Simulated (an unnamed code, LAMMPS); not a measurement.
# Settings and their price: liquid mixture of formic acid and dimethyl sulfoxide at 300 K (180 atoms)

Density of this cell: 1.18 g/cm³. The cell holds 180 atoms: 36 C, 7 S, 51 O and 86 H. Cell: a = 13.014 Å, b = 13.014 Å, c = 13.014 Å, α = 90.0°, β = 90.0°, γ = 90.0°. 22 formic acid, 7 dimethyl sulfoxide placed at random, at 1.18 g/cm³; overlaps pushed apart, then 10 ps at 450 K with MMFF94 bonds, angles, torsions, charges and radii (Halgren, J. Comput. Chem. 17, 490 (1996)) in harmonic and 12-6 forms. Snapshot after 20 ps at 300 K and fixed volume.

Geometry: as in the input.

Reference run: Kohn-Sham DFT, PBE+D4, PAW (set soft_2), plane waves (unnamed code), cutoff 420 eV, Γ point, gaussian smearing of 0.025 eV.

```
r.m.s. force component                           : 0.8493 eV/Å
pressure                                         : 0.7055 GPa
gap (highest filled to lowest empty level) : 2.937 eV
SCF cycles                                       : 11
time                                             : 18 s on 8 threads of Intel Xeon 6975P-C (Granite Rapids), shared host
```

Q: Estimate how much each variant changes the results, and its time and memory.
- r2SCAN+rVV10 (500 eV)
- k-mesh 2×2×2
- cutoff 300 eV
- functional r2SCAN+D4 (500 eV)
- support functions low
- norm-conserving potentials (1240 eV)

Differences are against the plane-wave reference (Kohn-Sham DFT, PBE+D4, PAW (set soft_2), plane waves), whose r.m.s. force component is 0.849 eV/Å. Energies are set beside the reference only for runs with its functional, potentials and electron count. The program adds a Pulay correction for the finite basis to its stress, so pressure follows the cutoff otherwise than in a code without one. Times are for 8 threads of Intel Xeon 6975P-C (Granite Rapids), shared host. The reference's time includes ELF and grids, which some other runs skip.

```
                                 run  Δ force, r.m.s. (meV/Å)  share of r.m.s. force (%)  Δ energy (meV/atom)  Δ pressure (GPa)  Δ gap (eV)  cycles     time  host memory (GiB)
                           reference                        -                          -                    -                 -           -      11     18 s                3.2
               r2SCAN+rVV10 (500 eV)                      228                       26.9                    -             -1.99       0.453      11  1.7 min                7.9
                        k-mesh 2×2×2                    0.285                     0.0335              -0.0964           -2.0e-4     -8.0e-4      11  2.1 min                 13
                       cutoff 300 eV                      109                       12.8                  185             0.466      0.0067      11     11 s                2.1
       functional r2SCAN+D4 (500 eV)                      247                       29.1                    -             -1.99       0.456      11     33 s                6.2
               support functions low                     8.13                      0.958                -4.90            -0.044      0.0015      13     73 s                3.9
norm-conserving potentials (1240 eV)                     16.9                       1.99                    -           -0.0923     -0.0191      14     72 s                 12
```

Among the changes of functional, dispersion, potentials or spin set against this reference, functional r2SCAN+D4 (500 eV) moves the forces most, by 247 meV/Å r.m.s. (29 %). Among numerical settings the force difference runs from 0.28 meV/Å (k-mesh 2×2×2) to 109 meV/Å (cutoff 300 eV). At 180 atoms the run with support functions low takes roughly 4.0 times the time of plane waves (whose run also made extra analyses, so the like-for-like ratio is larger), in 13 SCF cycles against 11. Differences between support functions and plane waves include what basis error the plane-wave run still has. 

[Logs are printed without paths, hosts, clocks, repeated set-up lines and the standing remarks that a program may print on its own settings, such as how far it seeks lower states.]

[Hosts, paths, dates, database ids (printed as entryN), source tags and the programs' standing remarks are cut or masked in the printed files.]

[The MMFF94 radii named for the starting cell were scaled by 0.96; in molecules described by MMFF94, hydrogen bound to N, O or S took a small fixed 12-6 site in their place.]
